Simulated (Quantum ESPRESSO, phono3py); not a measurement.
# SrCl2 (Fm-3m): thermal conductivity from displaced supercells, part 2 of 11

How well does the lattice of SrCl2 conduct heat, and how do the transport settings change the answer?

What experiment has found for this phase:
- thermal conductivity 2.3 W/m/K near room temperature (given in “Predicting the lattice thermal conductivity of solids by solving the Boltzmann transport equation: AFLOW - AAPL an automated, accurate and efficient framework”, 2017, arXiv:1611.05481)

Quantum ESPRESSO 7.5 and phono3py 4.10.0; DFT PBE, scalar-relativistic, plane waves, GBRV ultrasoft pseudopotentials (the session's first sound run).

So far. Step 2 (Probe on a coarse mesh): The start is under 0.96 GPa at this level and looks like an insulator or semiconductor on this mesh.

## (3) Finding the static equilibrium

The vibrations must be taken about the equilibrium of this functional, not about the starting cell, so the structure is relaxed.

File relax.in:

```
&CONTROL
  calculation   = 'vc-relax'
  prefix        = 'x'
  outdir        = './tmp'
  pseudo_dir    = './pseudo'
  tprnfor       = .true.
  tstress       = .true.
  forc_conv_thr = 2.0d-05
  etot_conv_thr = 1.0d-07
  nstep         = 40
/
&SYSTEM
  ibrav       = 0
  nat         = 3
  ntyp        = 2
  ecutwfc     = 40.0
  ecutrho     = 240.0
  occupations = 'fixed'
  nbnd        = 14
/
&ELECTRONS
  conv_thr         = 1.0d-11
  mixing_beta      = 0.7
  electron_maxstep = 100
/
&IONS
/
&CELL
  press_conv_thr = 0.1
/
ATOMIC_SPECIES
 Sr     87.6200  Sr.upf
 Cl     35.4500  Cl.upf
CELL_PARAMETERS angstrom
     0.000000000    3.488350000    3.488350000
     3.488350000    0.000000000    3.488350000
     3.488350000    3.488350000    0.000000000
ATOMIC_POSITIONS crystal
 Sr     0.000000000   0.000000000   0.000000000
 Cl     0.250000000   0.250000000   0.250000000
 Cl     0.750000000   0.750000000   0.750000000
K_POINTS automatic
 6 6 6 0 0 0
```

Started as:

```
$ OMP_NUM_THREADS=1 mpirun -n 8 pw.x -nk 8 -in relax.in > relax.out
```

What it wrote:

```text
[banner, memory and clock lines left out]
Program PWSCF v.7.5

     Message from routine setup:
     using ibrav=0 with symmetry is DISCOURAGED, use correct ibrav instead

     G-vector sticks info

     bravais-lattice index     =            0
     lattice parameter (alat)  =       9.3225  a.u.
     unit-cell volume          =     572.9105 (a.u.)^3
     number of atoms/cell      =            3
     number of atomic types    =            2
     number of electrons       =        24.00
     number of Kohn-Sham states=           14
     kinetic-energy cutoff     =      40.0000  Ry
     charge density cutoff     =     240.0000  Ry
     scf convergence threshold =      1.0E-11
     mixing beta               =       0.7000
     number of iterations used =            8  plain     mixing
     energy convergence thresh.=      1.0E-07
     force convergence thresh. =      2.0E-05
     press convergence thresh. =      1.0E-01
     Exchange-correlation=  SLA  PW   PBX  PBC
                           (   1   4   3   4   0   0   0)
     nstep                     =           40

     celldm(1)=   9.322533  celldm(2)=   0.000000  celldm(3)=   0.000000
     celldm(4)=   0.000000  celldm(5)=   0.000000  celldm(6)=   0.000000

     crystal axes: (cart. coord. in units of alat)
               a(1) = (   0.000000   0.707107   0.707107 )
               a(2) = (   0.707107   0.000000   0.707107 )
               a(3) = (   0.707107   0.707107   0.000000 )

     reciprocal axes: (cart. coord. in units 2 pi/alat)
               b(1) = ( -0.707107  0.707107  0.707107 )
               b(2) = (  0.707107 -0.707107  0.707107 )
               b(3) = (  0.707107  0.707107 -0.707107 )

     PseudoPot. # 1 for Sr read from file:
     ./pseudo/Sr.upf
     Pseudo is Ultrasoft + core correction, Zval = 10.0
     Using radial grid of  883 points,  6 beta functions with:
                l(1) =   0
                l(2) =   0
                l(3) =   1
                l(4) =   1
                l(5) =   2
                l(6) =   2
     Q(r) pseudized with  6 coefficients,  rinner =    1.400   1.400   1.400
                                                       1.400   1.400

     PseudoPot. # 2 for Cl read from file:
     ./pseudo/Cl.upf
     Pseudo is Ultrasoft + core correction, Zval =  7.0
     Using radial grid of  909 points,  6 beta functions with:
                l(1) =   0
                l(2) =   0
                l(3) =   1
                l(4) =   1
                l(5) =   2
                l(6) =   2
     Q(r) pseudized with  8 coefficients,  rinner =    1.300   1.300   1.300
                                                       1.300   1.300

     atomic species   valence    mass     pseudopotential
     Sr               10.00    87.62000     Sr( 1.00)
     Cl                7.00    35.45000     Cl( 1.00)

     48 Sym. Ops., with inversion, found

   Cartesian axes

     site n.     atom                  positions (alat units)
         1        Sr     tau(   1) = (   0.0000000   0.0000000   0.0000000  )
         2        Cl     tau(   2) = (   0.3535534   0.3535534   0.3535534  )
         3        Cl     tau(   3) = (   1.0606602   1.0606602   1.0606602  )

     number of k points=    16
                       cart. coord. in units 2pi/alat
        k(    1) = (   0.0000000   0.0000000   0.0000000), wk =   0.0092593
        k(    2) = (   0.1178511   0.1178511  -0.1178511), wk =   0.0740741
        k(    3) = (   0.2357023   0.2357023  -0.2357023), wk =   0.0740741
        k(    4) = (  -0.3535534  -0.3535534   0.3535534), wk =   0.0370370
        k(    5) = (   0.2357023   0.0000000  -0.0000000), wk =   0.0555556
        k(    6) = (   0.3535534   0.1178511  -0.1178511), wk =   0.2222222
        k(    7) = (  -0.2357023  -0.4714045   0.4714045), wk =   0.2222222
        k(    8) = (  -0.1178511  -0.3535534   0.3535534), wk =   0.2222222
        k(    9) = (   0.0000000  -0.2357023   0.2357023), wk =   0.1111111
        k(   10) = (   0.4714045   0.0000000  -0.0000000), wk =   0.0555556
        k(   11) = (  -0.1178511  -0.5892557   0.5892557), wk =   0.2222222
        k(   12) = (  -0.0000000  -0.4714045   0.4714045), wk =   0.1111111
        k(   13) = (  -0.7071068   0.0000000   0.0000000), wk =   0.0277778
        k(   14) = (  -0.2357023  -0.4714045   0.7071068), wk =   0.2222222
        k(   15) = (  -0.1178511  -0.3535534   0.5892557), wk =   0.2222222
        k(   16) = (  -0.7071068   0.2357023   0.0000000), wk =   0.1111111

     Dense  grid:    35845 G-vectors     FFT dimensions: (  45,  45,  45)

     Smooth grid:    19603 G-vectors     FFT dimensions: (  40,  40,  40)

     Check: negative core charge=   -0.000003

     Initial potential from superposition of free atoms

     starting charge      23.9663, renormalised to      24.0000

     negative rho (up, down):  9.255E-02 0.000E+00
     Starting wfcs are   21 randomized atomic wfcs

     per-process dynamical memory:    41.7 Mb

     Self-consistent Calculation

     iteration #  1     ecut=    40.00 Ry     beta= 0.70
     Davidson diagonalization with overlap
     ethr =  1.00E-02,  avg # of iterations =  3.2

     Threshold (ethr) on eigenvalues was too large:
     Diagonalizing with lowered threshold

     Davidson diagonalization with overlap
     ethr =  6.20E-04,  avg # of iterations =  1.1

     negative rho (up, down):  9.427E-02 0.000E+00

     total energy              =    -137.23057683 Ry
     estimated scf accuracy    <       0.14152766 Ry

     iteration #  2     ecut=    40.00 Ry     beta= 0.70
     Davidson diagonalization with overlap
     ethr =  5.90E-04,  avg # of iterations =  3.1

     negative rho (up, down):  9.399E-02 0.000E+00

     total energy              =    -137.27435817 Ry
     estimated scf accuracy    <       0.03061070 Ry

     iteration #  3     ecut=    40.00 Ry     beta= 0.70
     Davidson diagonalization with overlap
     ethr =  1.28E-04,  avg # of iterations =  2.4

     negative rho (up, down):  9.419E-02 0.000E+00

     total energy              =    -137.27928041 Ry
     estimated scf accuracy    <       0.00083511 Ry

     iteration #  4     ecut=    40.00 Ry     beta= 0.70
     Davidson diagonalization with overlap
     ethr =  3.48E-06,  avg # of iterations =  7.1

     negative rho (up, down):  9.413E-02 0.000E+00

     total energy              =    -137.27952628 Ry
     estimated scf accuracy    <       0.00017633 Ry

     iteration #  5     ecut=    40.00 Ry     beta= 0.70
     Davidson diagonalization with overlap
     ethr =  7.35E-07,  avg # of iterations =  2.0

     negative rho (up, down):  9.411E-02 0.000E+00

[...]
l(1) =   0
                l(2) =   0
                l(3) =   1
                l(4) =   1
                l(5) =   2
                l(6) =   2
     Q(r) pseudized with  8 coefficients,  rinner =    1.300   1.300   1.300
                                                       1.300   1.300

     atomic species   valence    mass     pseudopotential
     Sr               10.00    87.62000     Sr( 1.00)
     Cl                7.00    35.45000     Cl( 1.00)

     48 Sym. Ops., with inversion, found

   Cartesian axes

     site n.     atom                  positions (alat units)
         1        Sr     tau(   1) = (  -0.0000000   0.0000000  -0.0000000  )
         2        Cl     tau(   2) = (   0.3567230   0.3567230   0.3567230  )
         3        Cl     tau(   3) = (   1.0701689   1.0701689   1.0701689  )

     number of k points=    16
                       cart. coord. in units 2pi/alat
[...]
k(    9) = (  -0.0000000  -0.2336080   0.2336080), wk =   0.1111111
        k(   10) = (   0.4672160  -0.0000000   0.0000000), wk =   0.0555556
        k(   11) = (  -0.1168040  -0.5840199   0.5840199), wk =   0.2222222
        k(   12) = (  -0.0000000  -0.4672160   0.4672160), wk =   0.1111111
        k(   13) = (  -0.7008239   0.0000000   0.0000000), wk =   0.0277778
        k(   14) = (  -0.2336080  -0.4672160   0.7008239), wk =   0.2222222
        k(   15) = (  -0.1168040  -0.3504120   0.5840199), wk =   0.2222222
        k(   16) = (  -0.7008239   0.2336080  -0.0000000), wk =   0.1111111

     Dense  grid:    36853 G-vectors     FFT dimensions: (  48,  48,  48)

     Smooth grid:    20107 G-vectors     FFT dimensions: (  40,  40,  40)

     Check: negative core charge=   -0.000003

     Initial potential from superposition of free atoms

     starting charge      23.9663, renormalised to      24.0000

[...]
Starting wfcs are   21 randomized atomic wfcs

     per-process dynamical memory:    46.1 Mb

     Self-consistent Calculation

[...]
total energy              =    -137.28005059 Ry
[...]
iteration #  5     ecut=    40.00 Ry     beta= 0.70
     Davidson diagonalization with overlap
     ethr =  5.09E-07,  avg # of iterations =  2.0

[...]
total energy              =    -137.28007104 Ry
     estimated scf accuracy    <       0.00000254 Ry

     iteration #  6     ecut=    40.00 Ry     beta= 0.70
     Davidson diagonalization with overlap
     ethr =  1.06E-08,  avg # of iterations =  4.6

[...]
total energy              =    -137.28007304 Ry
     estimated scf accuracy    <       0.00000159 Ry

     iteration #  7     ecut=    40.00 Ry     beta= 0.70
     Davidson diagonalization with overlap
     ethr =  6.64E-09,  avg # of iterations =  2.0

     negative rho (up, down):  9.641E-02 0.000E+00

     total energy              =    -137.28007322 Ry
     estimated scf accuracy    <       0.00000008 Ry

     iteration #  8     ecut=    40.00 Ry     beta= 0.70
     Davidson diagonalization with overlap
     ethr =  3.48E-10,  avg # of iterations =  4.6

     negative rho (up, down):  9.641E-02 0.000E+00

     total energy              =    -137.28007326 Ry
     estimated scf accuracy    <          4.8E-09 Ry

     iteration #  9     ecut=    40.00 Ry     beta= 0.70
     Davidson diagonalization with overlap
     ethr =  2.00E-11,  avg # of iterations =  3.6

     negative rho (up, down):  9.641E-02 0.000E+00

     total energy              =    -137.28007327 Ry
     estimated scf accuracy    <          6.0E-10 Ry

     iteration # 10     ecut=    40.00 Ry     beta= 0.70
     Davidson diagonalization with overlap
     ethr =  2.48E-12,  avg # of iterations =  2.2

     negative rho (up, down):  9.641E-02 0.000E+00

     total energy              =    -137.28007327 Ry
     estimated scf accuracy    <          1.7E-10 Ry

     iteration # 11     ecut=    40.00 Ry     beta= 0.70
     Davidson diagonalization with overlap
     ethr =  7.05E-13,  avg # of iterations =  2.3

     negative rho (up, down):  9.641E-02 0.000E+00

     total energy              =    -137.28007327 Ry
     estimated scf accuracy    <          2.5E-13 Ry

     iteration # 12     ecut=    40.00 Ry     beta= 0.70
     Davidson diagonalization with overlap
     ethr =  1.00E-13,  avg # of iterations =  2.0

     negative rho (up, down):  9.641E-02 0.000E+00

     End of self-consistent calculation

          k = 0.0000 0.0000 0.0000 (  2565 PWs)   bands (ev):

[...]
k = 0.1168 0.1168-0.1168 (  2535 PWs)   bands (ev):

[...]
k = 0.2336 0.2336-0.2336 (  2527 PWs)   bands (ev):

[...]
k =-0.3504-0.3504 0.3504 (  2512 PWs)   bands (ev):

[...]
k = 0.2336-0.0000 0.0000 (  2541 PWs)   bands (ev):

[...]
k = 0.3504 0.1168-0.1168 (  2520 PWs)   bands (ev):

[...]
k =-0.2336-0.4672 0.4672 (  2496 PWs)   bands (ev):

[...]
k =-0.1168-0.3504 0.3504 (  2514 PWs)   bands (ev):

[...]
k =-0.0000-0.2336 0.2336 (  2535 PWs)   bands (ev):

   -30.0099 -12.1336 -12.0257 -12.0006 -10.0135  -9.6313   0.9051   1.2292
[...]
k = 0.4672-0.0000 0.0000 (  2502 PWs)   bands (ev):

   -30.0088 -12.2321 -12.0168 -12.0168  -9.7923  -9.7288   0.7359   1.0286
[...]
k =-0.1168-0.5840 0.5840 (  2500 PWs)   bands (ev):

   -30.0081 -12.2504 -12.0571 -12.0198  -9.7656  -9.6795   0.4724   1.0726
[...]
k =-0.0000-0.4672 0.4672 (  2512 PWs)   bands (ev):

   -30.0081 -12.1795 -12.1377 -12.0150  -9.7612  -9.6802   0.5863   1.0911
     1.3722   2.0401   2.2804   2.7394   9.0254  10.0729

          k =-0.7008 0.0000 0.0000 (  2498 PWs)   bands (ev):

   -30.0079 -12.2933 -12.0240 -12.0240  -9.7955  -9.6290   0.2666   1.0999
     1.0999   2.5323   2.5323   2.9084   8.4303   9.8893

          k =-0.2336-0.4672 0.7008 (  2517 PWs)   bands (ev):

   -30.0085 -12.2027 -12.0727 -12.0142  -9.7828  -9.7113   0.8468   0.9083
     1.3602   2.0811   2.2613   2.6237   9.0583   9.7577

          k =-0.1168-0.3504 0.5840 (  2514 PWs)   bands (ev):

   -30.0081 -12.1859 -12.1282 -12.0182  -9.7608  -9.6806   0.6917   0.8513
     1.6605   1.7754   2.5220   2.6072   9.1499   9.8537

          k =-0.7008 0.2336-0.0000 (  2520 PWs)   bands (ev):

   -30.0079 -12.2306 -12.0963 -12.0242  -9.7491  -9.6663   0.4317   0.8917
     1.4103   2.1175   2.5892   2.8420   8.8764   9.9554

     highest occupied, lowest unoccupied level (ev):     2.9084    8.1482

!    total energy              =    -137.28007327 Ry
     estimated scf accuracy    <          7.8E-14 Ry

     The total energy is the sum of the following terms:
     one-electron contribution =     -30.55671207 Ry
     hartree contribution      =      23.70373232 Ry
     xc contribution           =     -37.27451385 Ry
     ewald contribution        =     -93.15257967 Ry

     convergence has been achieved in  12 iterations

     negative rho (up, down):  9.641E-02 0.000E+00

     Forces acting on atoms (cartesian axes, Ry/au):

     atom    1 type  1   force =     0.00000000   -0.00000000   -0.00000000
     atom    2 type  2   force =     0.00000000   -0.00000000   -0.00000000
     atom    3 type  2   force =     0.00000000    0.00000000   -0.00000000

     Total force =     0.000000     Total SCF correction =     0.000000

     Computing stress (Cartesian axis) and pressure

     negative rho (up, down):  9.641E-02 0.000E+00
          total   stress  (Ry/bohr**3)                   (kbar)     P=        0.05
   0.00000031   0.00000000   0.00000000            0.05        0.00        0.00
   0.00000000   0.00000031   0.00000000            0.00        0.05        0.00
   0.00000000   0.00000000   0.00000031            0.00        0.00        0.05

     XML data file, charge density, pseudopotentials, collected wavefunctions
```

Wall time 18 s (8 MPI ranks of Arm Neoverse V2, shared host).

The steps of the relaxation:

| step | energy less that of the first step (eV) | largest force (eV/Å) | volume (Å³) |
| --- | --- | --- | --- |
| 1 | 0.0000 | 0.0000 | 84.90 |
| 2 | -0.0023 | 0.0000 | 85.31 |
| 3 | -0.0042 | 0.0000 | 85.77 |
| 4 | -0.0061 | 0.0000 | 86.47 |
| 5 | -0.0068 | 0.0000 | 87.18 |
| 6 | -0.0068 | 0.0000 | 87.20 |
| 7 | -0.0070 | 0.0000 | 87.20 |

| conventional cell, symmetrised | before | after | change |
| --- | --- | --- | --- |
| a (Å) | 6.977 | 7.039 | +0.9 % |
| b (Å) | 6.977 | 7.039 | +0.9 % |
| c (Å) | 6.977 | 7.039 | +0.9 % |
| volume (Å³/atom) | 28.30 | 29.07 | +2.7 % |

The relaxed structure:

```
Sr Cl
1.0
     0.00000    3.51962    3.51962
     3.51962    0.00000    3.51962
     3.51962    3.51962    0.00000
Sr Cl
1 2
Cartesian
  0.0000 0.0000 0.0000
  1.7598 1.7598 1.7598
  5.2794 5.2794 5.2794
```

Numbers from this step:

```
volume per atom   : 29.07 Å³
pressure          : 0.005 GPa
gap on the k-mesh : 5.240 eV
```

After the last step pw.x solved the final cell once more on a basis chosen for it, which moves the energy without moving the atoms.

(Part 2 of 11 ends here.)

[Logs are printed without paths, hosts, clocks, repeated set-up lines and the standing remarks that a program may print on its own settings, such as how far it seeks lower states.]

[Hosts, paths, dates, database ids (printed as entryN), source tags and the programs' standing remarks are cut or masked in the printed files.]

[A step with changed settings may run another functional than the one named; its input shows which.]

[Of the runs on displaced cells, only some may be shown.]
